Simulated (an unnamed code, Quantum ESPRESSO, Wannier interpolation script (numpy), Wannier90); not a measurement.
# Spin Hall response of HfPd, part 2 of 2

Aim: the intrinsic spin Hall conductivity of HfPd and its change with filling.

Quantum ESPRESSO and Wannier90; PBE, plane waves, spinors with spin–orbit coupling; Wannier interpolation.

So far. Step 2 (The state with spin–orbit coupling): The run, held to time reversal, converged; its Fermi energy lies at 17.90 eV on this program's zero. Step 6 (A changed input): Wannier90 stops at any keyword that it doesn't know. The line has to be spelt as in its list of keywords or removed.

In doubt: a PseudoDojo file used here is known to give poor structures and forces, which bears on pressures, cells, forces and phonons.

### 8. Check of the interpolation

Level of this step: PBE plane-wave DFT on spinors with spin-orbit coupling, PseudoDojo norm-conserving fully relativistic potentials; Wannier interpolation (Wannier90).

Before any sum the model is held against the path.

Contents of w.win:

```
(the same file with)
geninterp = true
```

The run is started by

```bash
$ OMP_NUM_THREADS=1 postw90.x w > geninterp.out
```

The program printed:

```text
[excerpt: banners, tables of k-points and intermediate centres left out]
                                    SYSTEM
                                    ------
                              Lattice Vectors (Ang)
                    a_1     3.305584   0.000000   0.000000
                    a_2     0.000000   3.305584   0.000000
                    a_3     0.000000   0.000000   3.305584
                   Unit Cell Volume:      36.11975  (Ang^3)
                        Reciprocal-Space Vectors (Ang^-1)
                    b_1     1.900779   0.000000   0.000000
                    b_2     0.000000   1.900779   0.000000
                    b_3     0.000000   0.000000   1.900779
 *----------------------------------------------------------------------------*
 |   Site       Fractional Coordinate          Cartesian Coordinate (Ang)     |
 +----------------------------------------------------------------------------+
 | hf   1   0.00000   0.00000   0.00000   |    0.00000   0.00000   0.00000    |
 | pd   1   0.50000   0.50000   0.50000   |    1.65279   1.65279   1.65279    |
 *----------------------------------------------------------------------------*
 *-------------------------------- POSTW90 -----------------------------------*
 |  Number of Wannier Functions               :                36             |
 |  Number of electrons per state             :                 1             |
 |  Scissor shift applied to conduction bands :             0.000             |
 |  Number of valence bands                   :       not defined             |
 |  Fermi energy (eV)                         :             0.000             |
 |  Output verbosity (1=low, 5=high)          :                 1             |
 |  Timing Level (1=low, 5=high)              :                 1             |
[... cut ...]
 |  Global interpolation k-points defined     :                 F             |
 *----------------------------------------------------------------------------*
 *----------------------------------------------------------------------------*
 *------------------------Generic Band Interpolation--------------------------*
 |  Compute Properties at given k-points      :                 T             |
 |  Calculate band gradients                  :                 F             |
 |  Write data into a single file             :                 T             |
 *----------------------------------------------------------------------------*
 *---------------------------------- K-MESH ----------------------------------*
 +----------------------------------------------------------------------------+
 |                    Distance to Nearest-Neighbour Shells                    |
 |                    ------------------------------------                    |
 |          Shell             Distance (Ang^-1)          Multiplicity         |
 |          -----             -----------------          ------------         |
 +----------------------------------------------------------------------------+
 | The b-vectors are chosen automatically                                     |
 | The following shells are used:                       1                     |
 +----------------------------------------------------------------------------+
 |                        Shell   # Nearest-Neighbours                        |
 |                        -----   --------------------                        |
 |                          1               6                                 |
 +----------------------------------------------------------------------------+
 | Completeness relation is fully satisfied [Eq. (B1), PRB 56, 12847 (1997)]  |
 +----------------------------------------------------------------------------+
 |                  b_k Vectors (Ang^-1) and Weights (Ang^2)                  |
 |                  ----------------------------------------                  |
 |            No.         b_k(x)      b_k(y)      b_k(z)        w_b           |
 |            ---        --------------------------------     --------        |
 +----------------------------------------------------------------------------+
 |                           b_k Directions (Ang^-1)                          |
 |                           -----------------------                          |
 |            No.           x           y           z                         |
 |            ---        --------------------------------                     |
 +----------------------------------------------------------------------------+
 Reading restart information from file w.chk :
 written on   at 00:43:25 ... done
 *---------------------------------------------------------------------------*
 |                      Generic Band Interpolation routines                  |
 *---------------------------------------------------------------------------*
 |                                All done.                                  |
 *---------------------------------------------------------------------------*
 *===========================================================================*
 *===========================================================================*
 All done: postw90 exiting
```

Wannier model against the run's bands. Electronic bands along the path, in eV, zero at the Fermi level; # counts the bands kept:

```tsv
point	#11	#12	#13	#14	#15	#16	#17	#18
Γ	-3.15	-3.15	0.74	0.74	0.74	0.74	4.42	4.42
halfway	-3.09	-3.09	-0.02	-0.02	0.62	0.62	2.09	2.09
X	-2.93	-2.93	-1.03	-1.03	-0.94	-0.94	0.94	0.94
halfway	-2.07	-2.07	-1.37	-1.37	0.41	0.41	1.30	1.30
M	-1.17	-1.17	0.11	0.11	0.66	0.66	1.32	1.32
halfway	-3.19	-3.19	0.20	0.20	0.72	0.72	0.84	0.84
Γ	-3.15	-3.15	0.74	0.74	0.74	0.74	4.42	4.42
halfway	-3.71	-3.71	0.62	0.62	0.63	0.63	1.89	1.89
R	-2.21	-2.21	-2.14	-2.14	-2.14	-2.14	4.83	4.83
halfway	-1.86	-1.86	-1.47	-1.47	0.21	0.21	1.60	1.60
X	-2.93	-2.93	-1.03	-1.03	-0.94	-0.94	0.94	0.94
```

The same for DFT:

```tsv
point	#11	#12	#13	#14	#15	#16	#17	#18
Γ	-3.15	-3.15	0.74	0.74	0.74	0.74	4.36	4.36
X	-2.93	-2.93	-1.03	-1.03	-0.94	-0.94	0.94	0.94
M	-1.17	-1.17	0.11	0.11	0.66	0.66	1.32	1.32
Γ	-3.15	-3.15	0.74	0.74	0.74	0.74	4.36	4.36
R	-2.21	-2.21	-2.14	-2.14	-2.14	-2.14	4.82	4.82
X	-2.93	-2.93	-1.03	-1.03	-0.94	-0.94	0.94	0.94
```

Read from the output:

```
miss along the path near the Fermi energy, r.m.s.  : 0.0232 eV
miss along the path near the Fermi energy, largest : 0.0944 eV
```

### 9. Sums over the zone

Now the model is summed over the zone. Several meshes show the convergence; the finer ones use the symmetry of the state to skip equivalent points.

A script takes Wannier90's subspace and gauge as they are, with no iterations of its own, and reads the exact spin matrices. Pairs of states closer than 0.02 eV are damped in the spin and orbital sums (the key broadening serves the optics alone). Meshes are rounded to multiples of the Wannier mesh, and the results are averaged over the point group, which imposes its zeros and equalities. The key l_leaves_out drops the listed p shells from the orbital operator. 

Contents of berry.in:

```
seed = w
model = wannier90
reduce_mesh = true
fermi_energy = 17.89669
temperature = 300
threads = 4
electrons = 14
meshes = 28 28 28  64 64 64  96 96 96
outer_window = 9.65 56.3
frozen_window = 9.65 20.9
l_leaves_out = 2 5  # p shells of the metals
broadening = 0.1
```

The run is started by

```bash
$ python berry.py berry.in
```

The program printed:

```text
Wannier interpolation of Berry-phase quantities

 bands 74, functions 36, k-points 64 (4 4 4), neighbours 6
 states in the outer window: 66 to 72; frozen: 16 to 22
 subspace: Omega_I = 32.0521 A^2 [...]; least singular value of the projections 5.69e-02; [...]; share on the trial orbitals 0.9732
 total spread 55.0102 A^2
   n      centre (A)                     spread (A^2)
   1    0.0000    0.0000    0.0000     2.3393
   2    0.0000    0.0000    0.0000     2.3393
   3    0.0000    0.0000    0.0000     2.4744
   4    0.0000    0.0000    0.0000     2.4744
   5    0.0000    0.0000    0.0000     2.4745
   6    0.0000    0.0000    0.0000     2.4745
[...]
sums are averaged over 96 operations of the point group (48 with time reversal)
 Fermi level of the model for 14 electrons at 300 K: 17.9153 eV (+19 meV from the typed one)
 model ready after 5 s

 anomalous Hall conductivity at the Fermi level (S/cm)
   mesh            T = 0: yz          zx          xy    |  T: yz          zx          xy       seconds   points summed
   28   28   28          0.0         0.0         0.0  |         0.0         0.0         0.0      12.1     21952
   64   64   64          0.0         0.0         0.0  |         0.0         0.0         0.0       5.9     10560
   96   96   96          0.0         0.0         0.0  |         0.0         0.0         0.0      16.2     29120
 mesh 28 28 28: spin Hall z:xy x:yz y:zx     326.8     326.8     326.8; orbital    3213.6    3213.6    3213.6; Nernst   0.000   0.000   0.000
 mesh 64 64 64: spin Hall z:xy x:yz y:zx     328.3     328.3     328.3; orbital    3213.6    3213.6    3213.6; Nernst   0.000   0.000   0.000
 mesh 96 96 96: spin Hall z:xy x:yz y:zx     328.9     328.9     328.9; orbital    3212.8    3212.8    3212.8; Nernst   0.000   0.000   0.000
 largest part removed by the averaging on the shifted mesh 28 28 28 (noise of model and mesh): ahc 0, shc 8, ohc 28

 at the Fermi level, T = 300 K: states below 14.000, density of states 1.767 /eV a cell
[...]
plasma energies xx yy zz (eV):    6.142    6.142    6.142
[...]
spin Hall conductivity ((hbar/e) S/cm); rows current, columns field
   x         0.0        0.0        0.0
             0.0        0.0      328.9
             0.0     -328.9        0.0
   y         0.0        0.0     -328.9
             0.0        0.0        0.0
           328.9        0.0        0.0
   z         0.0      328.9        0.0
          -328.9        0.0        0.0
             0.0        0.0        0.0
 orbital (atom-centred) Hall conductivity ((hbar/e) S/cm); rows current, columns field
   x         0.0        0.0        0.0
             0.0        0.0     3212.8
             0.0    -3212.8        0.0
   y         0.0        0.0    -3212.8
             0.0        0.0        0.0
          3212.8        0.0        0.0
   z         0.0     3212.8        0.0
         -3212.8        0.0        0.0
             0.0        0.0        0.0
[...]
done after 39 s
```

Wall time 40 s (4 threads); peak memory 0.36 GiB.

The model follows the run's bands within 1.5 eV of the Fermi energy to 23 meV r.m.s. and 94 meV at worst, inside the 50 and 400 meV that were set as limits.

On the meshes from coarse to fine the spin Hall component z:xy at 300 K reads 327, 328 and 329 (hbar/e) S/cm. The last step changes it by under 1 %, so at the Fermi energy the sum has settled for this model.

T = 300 K, mesh [96, 96, 96]. The spin Hall conductivity, z:xy = x:yz = y:zx by shift of the Fermi energy, zero at the neutral filling:

shift of the Fermi energy (eV), spin Hall conductivity, z:xy = x:yz = y:zx ((hbar/e) S/cm) and a bar from the least value:
```
    -1.50        956 ##############################
    -1.40        853 ############################
    -1.30        569 #######################
    -1.20        426 #####################
    -1.10        330 ###################
    -1.00        280 ##################
    -0.90        266 ##################
    -0.80        279 ##################
    -0.65        329 ###################
    -0.55        368 ####################
    -0.45        396 ####################
    -0.35        408 #####################
    -0.25        409 #####################
    -0.15        392 ####################
    -0.05        354 ####################
     0.00        329 ###################
     0.05        300 ###################
     0.15        231 ##################
     0.25        155 ################
     0.35         72 ###############
     0.45        -36 #############
     0.55       -242 #########
     0.65       -459 ######
     0.80       -567 ####
     0.90       -570 ####
     1.00       -500 #####
     1.10       -410 ######
     1.20       -451 ######
     1.30       -576 ####
     1.40       -662 ##
     1.50       -788
```

The orbital current is built from atom-centred L of d and f shells and p of p-block atoms; its size, and at times its sign, hang on that choice and on the model.

T = 300 K, mesh [96, 96, 96]. Table of orbital Hall conductivity, z:xy = x:yz = y:zx by shift of the Fermi energy, zero at the neutral filling:

```tsv
shift of the Fermi energy (eV)	orbital Hall conductivity, z:xy = x:yz = y:zx ((hbar/e) S/cm)
-1.50	1255
-1.35	1312
-1.20	1392
-1.05	1433
-0.95	1464
-0.80	1552
-0.65	1700
-0.50	1941
-0.35	2279
-0.20	2739
-0.05	3112
0.00	3213
0.05	3306
0.20	3545
0.35	3652
0.50	3597
0.65	3514
0.80	3232
0.95	3230
1.05	3232
1.20	3441
1.35	3663
1.50	3562
```

### 10. Spin Hall conductivity by postw90

postw90 gives one component by its own formula, as a check of size and sign.

Contents of w.win:

```
(the same file with)
berry = true
berry_task = shc
shc_method = qiao
berry_kmesh = 20 20 20
shc_alpha = 1
shc_beta = 2
shc_gamma = 3
kubo_adpt_smr = false
kubo_smr_fixed_en_width = 0.1
fermi_energy_min = 16.8967
fermi_energy_max = 18.8967
fermi_energy_step = 0.1
```

The run is started by

```bash
$ OMP_NUM_THREADS=1 mpirun -n 4 postw90.x w > shc.out
```

The program printed:

```text
[excerpt: banners, tables of k-points and intermediate centres left out]
                                    SYSTEM
                                    ------
                              Lattice Vectors (Ang)
                    a_1     3.305584   0.000000   0.000000
                    a_2     0.000000   3.305584   0.000000
                    a_3     0.000000   0.000000   3.305584
                   Unit Cell Volume:      36.11975  (Ang^3)
                        Reciprocal-Space Vectors (Ang^-1)
                    b_1     1.900779   0.000000   0.000000
                    b_2     0.000000   1.900779   0.000000
                    b_3     0.000000   0.000000   1.900779
 *----------------------------------------------------------------------------*
 |   Site       Fractional Coordinate          Cartesian Coordinate (Ang)     |
 +----------------------------------------------------------------------------+
 | hf   1   0.00000   0.00000   0.00000   |    0.00000   0.00000   0.00000    |
 | pd   1   0.50000   0.50000   0.50000   |    1.65279   1.65279   1.65279    |
 *----------------------------------------------------------------------------*
 *-------------------------------- POSTW90 -----------------------------------*
 |  Number of Wannier Functions               :                36             |
 |  Number of electrons per state             :                 1             |
 |  Scissor shift applied to conduction bands :             0.000             |
 |  Number of valence bands                   :       not defined             |
 |  Fermi energy     :      21 steps from   16.897 to   18.897 eV             |
 |  Output verbosity (1=low, 5=high)          :                 1             |
 |  Timing Level (1=low, 5=high)              :                 1             |
[... cut ...]
 +----------------------------------------------------------------------------+
 | Completeness relation is fully satisfied [Eq. (B1), PRB 56, 12847 (1997)]  |
 +----------------------------------------------------------------------------+
 |                  b_k Vectors (Ang^-1) and Weights (Ang^2)                  |
 |                  ----------------------------------------                  |
 |            No.         b_k(x)      b_k(y)      b_k(z)        w_b           |
 |            ---        --------------------------------     --------        |
 +----------------------------------------------------------------------------+
 |                           b_k Directions (Ang^-1)                          |
 |                           -----------------------                          |
 |            No.           x           y           z                         |
 |            ---        --------------------------------                     |
 +----------------------------------------------------------------------------+
 Reading restart information from file w.chk :
 written on   at 00:43:25 ... done
 Reading overlaps from w.mmn in get_AA_R
 Reading spin matrices from w.spn in get_SS_R : Created
 Reading spin matrices from w.spn in get_SHC_R : Created
 Reading overlaps from w.mmn in get_SHC_R
 Properties calculated in module  b e r r y
   * Spin Hall Conductivity
     Qiao's SHC (Phys.Rev.B 98.214402)
     Fermi energy scan
 Calculation started
   k-points       wall      diff
 Interpolation grid: 20 20 20
 Using fixed smearing
       fixed smearing width    0.100 eV
 Output data files related to Spin Hall conductivity:
   * w-shc-fermiscan.dat
 All done: postw90 exiting
```

T = 0 K, mesh [20, 20, 20]. Table of spin Hall conductivity, z:xy by shift of the Fermi energy, zero at the Fermi energy typed for the model:

```tsv
shift of the Fermi energy (eV)	spin Hall conductivity, z:xy ((hbar/e) S/cm)
-1.000	293
-0.900	288
-0.800	264
-0.700	253
-0.600	288
-0.500	511
-0.400	331
-0.300	372
-0.200	488
-0.100	376
0.000	402
0.100	338
0.200	285
0.300	78.8
0.400	64.7
0.500	28.8
0.600	-177
0.700	-322
0.800	-429
0.900	-405
1.000	-396
```

The scan is centred on the Fermi energy typed for the model. At zero temperature and on this coarse mesh it is a rough check: at zero shift it gives 402, and the dense sum at 300 K gave 329 for this component. The two also damp close pairs of states differently (0.1 and 0.02 eV), which matters where spin–orbit splittings are that small.

### 11. By hand

The volume an atom is 18.06 Å³, and its cube root, d = 2.62 Å, serves as a length scale. One conductance quantum over that length gives (e²/h)/d = 3.874×10⁻⁵ S / 2.62×10⁻⁸ cm = 1479 S/cm. The computed 329 (ħ/e) × S/cm is 0.22 of that. For a sample with a resistivity of 50 μΩ cm (σ = 2×10⁴ S/cm, a value assumed for the example) the spin Hall angle, θ = (2e/ħ) σ_s/σ, would be 2 × 329/20000 = 3.3 %; authors who leave out the factor 2 quote half of that.

### 12. Summary of results

```yaml
spin_hall_conductivity_z_xy_spin_current_field_at_300_k: 329 (hbar/e) S/cm
orbital_hall_conductivity_z_xy_at_300_k_atom_centred_l_of_d_and_f_shells_and_p_of_p_block_atoms: 3213 (hbar/e) S/cm
wannier_functions: 36, miss along the path 23 meV r.m.s. near the Fermi energy
```

The spin Hall conductivity z:xy is 329 (hbar/e) S/cm. Within ±1.0 eV this spin Hall component is largest in size, about -573, with the Fermi energy shifted by 0.85 eV, and it changes sign in that range; away from zero shift the mesh wasn't checked. Along the transition series the intrinsic spin Hall conductivity tends to be negative up to about seven s and d electrons an atom and positive beyond, following the sign of L·S. This crystal has 7, near the change of sign. Only the intrinsic part is computed; wherever there are carriers, scattering adds side-jump and skew parts of either sign. The cell comes from a database of computed structures and need not be a phase that has been made.

[Logs and program files are shortened in this print: banners, set-up blocks, solver, clock and traceback lines can be left out without a mark of their own.]

[Logs are printed without paths, hosts, clocks, repeated set-up lines and the standing remarks that a program may print on its own settings, such as how far it seeks lower states.]

[Hosts, paths, dates, database ids (printed as entryN), source tags and the programs' standing remarks are cut or masked in the printed files.]

[Where a cell is said to come from a database of computed structures, the database is the Materials Project.]

[Lattice constants of own cells that a recipe calls measured were typed without a cited source.]

[This study's Quantum ESPRESSO runs used version 7.5.]
